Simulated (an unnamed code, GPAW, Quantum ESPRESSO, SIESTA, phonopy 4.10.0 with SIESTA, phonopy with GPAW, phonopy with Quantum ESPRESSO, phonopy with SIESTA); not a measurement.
# ScGa3 (Pm-3m): frozen phonons in the unit cell, part 2 of 2

Is this structure of ScGa3 (Pm-3m) stable at the zone centre, and do the programs agree?

Quantum ESPRESSO 7.5; DFT LDA, scalar-relativistic, plane waves, JTH PAW pseudopotentials (first level; the others are named where they enter).

So far, highest optical zone-centre mode (no LO-TO term) (cm⁻¹): step 5 (from forces to phonons, Quantum ESPRESSO LDA (own cell)) 264; step 8 (force constants by phonopy, GPAW LDA (own cell)) 262.

## 11. Displaced cells, SIESTA LDA DZP (own cell)

File forces.py:

```python
import os
import numpy as np
from ase.io import read, write
from ase.units import Rydberg
from ase.calculators.siesta import Siesta
from ase.calculators.siesta.parameters import Species
from glob import glob

def calculator(label):
    return Siesta(label='siesta', directory=label, command='mpirun -n 4 siesta < PREFIX.fdf > PREFIX.out', xc='PW92', basis_set='DZP',
                  energy_shift=0.005 * Rydberg, mesh_cutoff=800 * Rydberg, spin='non-polarized', pseudo_path=os.path.abspath('pseudo'), symlink_pseudos=True,
                  species=[Species(symbol=e, basis_set='DZP', pseudopotential=e + '.psml') for e in ['Sc', 'Ga']],
                  fdf_arguments={'kgrid.MonkhorstPack': ['10 0 0 0.0', '0 10 0 0.0', '0 0 10 0.0'], 'SCF.DM.Tolerance': 1e-6, 'MaxSCFIterations': 200, 'SCF.MustConverge': True,
                                 'ElectronicTemperature': '0.1 eV', 'SCF.Mixer.Weight': 0.2, 'SCF.Mixer.History': 8, 'Diag.ParallelOverK': True,
                                 'Grid.CellSampling': ['0.5 0.5 0.0', '0.5 0.0 0.5', '0.0 0.5 0.5']})

forces = []
for name in sorted(glob('POSCAR-*')):
    atoms = read(name, format='vasp')
    atoms.calc = calculator(name.replace('POSCAR', 'disp'))
    forces.append(atoms.get_forces())
    print(name, 'energy', round(atoms.get_potential_energy(), 6), 'eV  largest force', round(float(abs(forces[-1]).max()), 5), 'eV/A', flush=True)
np.save('forces.npy', np.array(forces))
```

File POSCAR:

```
Sc Ga
 1.0000000000000000
     4.0255691999999996    0.0000000000000000    0.0000000000000000
     0.0000000000000000    4.0255691999999996    0.0000000000000000
     0.0000000000000000    0.0000000000000000    4.0255691999999996
 Sc  Ga 
   1   3
Direct
  0.0000000000000000  0.0000000000000000  0.0000000000000000
  0.0000000000000000  0.5000000000000000  0.5000000000000000
  0.5000000000000000  0.0000000000000000  0.5000000000000000
  0.5000000000000000  0.5000000000000000  0.0000000000000000
```

File displace.py:

```python
import phonopy
from phonopy.interface.calculator import read_crystal_structure, write_supercells_with_displacements

cell, info = read_crystal_structure('POSCAR', interface_mode='vasp')
ph = phonopy.Phonopy(cell, supercell_matrix=[1, 1, 1], primitive_matrix='P')
ph.generate_displacements(distance=0.02)
write_supercells_with_displacements('vasp', ph.supercell, ph.supercells_with_displacements)
ph.save('phonopy_disp.yaml')
print(len(ph.supercells_with_displacements), 'displaced supercells of', len(ph.supercell), 'atoms')
```

Launch:

```
$ python displace.py
$ python forces.py
```

Numbers from this step:

```
net force left over, by displaced cell : 3.10e-4, 1.00e-5 eV/Å
```

The largest force components lie between 0.081 and 0.16 eV/Å.

## 12. Force constants by phonopy, SIESTA LDA DZP (own cell)

File phonons.py:

```python
import numpy as np
import phonopy

ph = phonopy.load('phonopy_disp.yaml', produce_fc=False, is_nac=False)
f = np.load('forces.npy')
ph.forces = f - f.mean(axis=1, keepdims=True)
ph.produce_force_constants()
ph.symmetrize_force_constants()
ph.run_qpoints([[0, 0, 0]])
print('THz', np.round(ph.qpoints.frequencies[0], 3))
ph.set_irreps([0, 0, 0], degeneracy_tolerance=0.05)
ph.show_irreps()
```

Launch:

```
$ python phonons.py
```

Numbers from this step:

```yaml
highest_optical_zone_centre_mode_no_lo_to_term: 263.6 cm⁻¹
lowest_optical_zone_centre_mode: 140.2 cm⁻¹
```

No LO-TO term; unit eigenvectors of the mass-weighted matrix. The modes at Γ (shares of kinetic energy by element, %):

```csv
mode,frequency (cm⁻¹),symmetry,Sc %,Ga %
1,0.0,T1u,18,82
2,0.0,T1u,18,82
3,0.0,T1u,18,82
4,140.2,T2u,0,100
5,140.2,T2u,0,100
6,140.2,T2u,0,100
7,146.6,T1u,17,83
8,146.6,T1u,17,83
9,146.6,T1u,17,83
10,263.6,T1u,65,35
11,263.6,T1u,65,35
12,263.6,T1u,65,35
```

The highest optical mode goes from 264.0 cm⁻¹ in the first level to 263.6 cm⁻¹, in a cell 2.0 % larger.

## 13. The two compared: Quantum ESPRESSO LDA JTH PAW 50 (own cell) and SIESTA LDA DZP (own cell)

Modes are paired by rank here, not by symmetry.

Worked out from the results:

```yaml
root_mean_square_difference: 5.47 cm⁻¹
largest_difference: 8.94 cm⁻¹
```

Mode numbers are those of the first run; the acoustic modes at Γ are left out. Frequencies side by side, by row:

| q (reciprocal lattice) | mode | Quantum ESPRESSO LDA JTH PAW 50 (own cell) (cm⁻¹) | SIESTA LDA DZP (own cell) (cm⁻¹) |
| --- | --- | --- | --- |
| 0 0 0 | 4 | 137 | 140.2 |
| 0 0 0 | 5 | 137 | 140.2 |
| 0 0 0 | 6 | 137 | 140.2 |
| 0 0 0 | 7 | 137.6 | 146.6 |
| 0 0 0 | 8 | 137.6 | 146.6 |
| 0 0 0 | 9 | 137.6 | 146.6 |
| 0 0 0 | 10 | 264 | 263.6 |
| 0 0 0 | 11 | 264 | 263.6 |
| 0 0 0 | 12 | 264 | 263.6 |

The largest difference on the solved modes is 8.9 cm⁻¹, 3.4 % of the first level's highest frequency, between 138 and 147 cm⁻¹ as paired by rank.

## 14. All levels side by side

Results are set side by side.

Optical modes at the zone centre, no LO-TO term. Levels:

```
                                     level  volume (Å³/atom)  highest (cm⁻¹)  median (cm⁻¹)  lowest optical (cm⁻¹)  imaginary modes
Quantum ESPRESSO LDA JTH PAW 50 (own cell)             15.99             264          137.6                    137                0
                   GPAW LDA 600 (own cell)             16.06           262.2          144.7                  138.1                0
                 SIESTA LDA DZP (own cell)             16.31           263.6          146.6                  140.2                0
```

The highest mode spans 262.2 to 264.0 cm⁻¹ over the rows.

## 15. Summary of results

```yaml
space_group_after_relaxation: Pm-3m
highest_and_lowest_optical_mode_quantum_espresso_lda_jth_paw_50_own_cell: 264 and 137 cm⁻¹
highest_and_lowest_optical_mode_gpaw_lda_600_own_cell: 262 and 138 cm⁻¹
highest_and_lowest_optical_mode_siesta_lda_dzp_own_cell: 264 and 140 cm⁻¹
highest_optical_zone_centre_mode_no_lo_to_term_first_level: 264.0 cm⁻¹
```

In words: With Quantum ESPRESSO LDA the optical modes of ScGa3 at the zone centre run from 137 to 264 cm⁻¹, so it is stable at Γ. Each in its own relaxed cell, GPAW LDA 600 misses Quantum ESPRESSO LDA JTH PAW 50 by 1.6 %, and SIESTA LDA DZP, the farthest, misses it by 2.1 % of its highest frequency (root mean square). GPAW LDA 600 (own cell) and SIESTA LDA DZP (own cell) stand 0.68 % apart by the same measure, nearer to each other than either is to the first. Where modes are paired by rank, a crossing of modes can hide larger changes than these shares show. No row of the table has an imaginary mode at the zone centre; other wavevectors were not solved. These are harmonic frequencies at zero temperature: anharmonic shifts and linewidths and thermal expansion are left out. In a metal the frequencies hang on the k mesh and the smearing, most of all near Kohn anomalies. The unnamed code's run uses PAW files made for PBE under another functional. The electrons are smeared by 0.1 eV in the forces, which acts like an electron temperature; in a metal or semimetal, modes can move by several per cent with it and with the k mesh.

[Host names and launcher messages were left out of these logs when they were recorded.]

[Logs are printed without paths, hosts, clocks, repeated set-up lines and the standing remarks that a program may print on its own settings, such as how far it seeks lower states.]

[Hosts, paths, dates, database ids (printed as entryN), source tags and the programs' standing remarks are cut or masked in the printed files.]
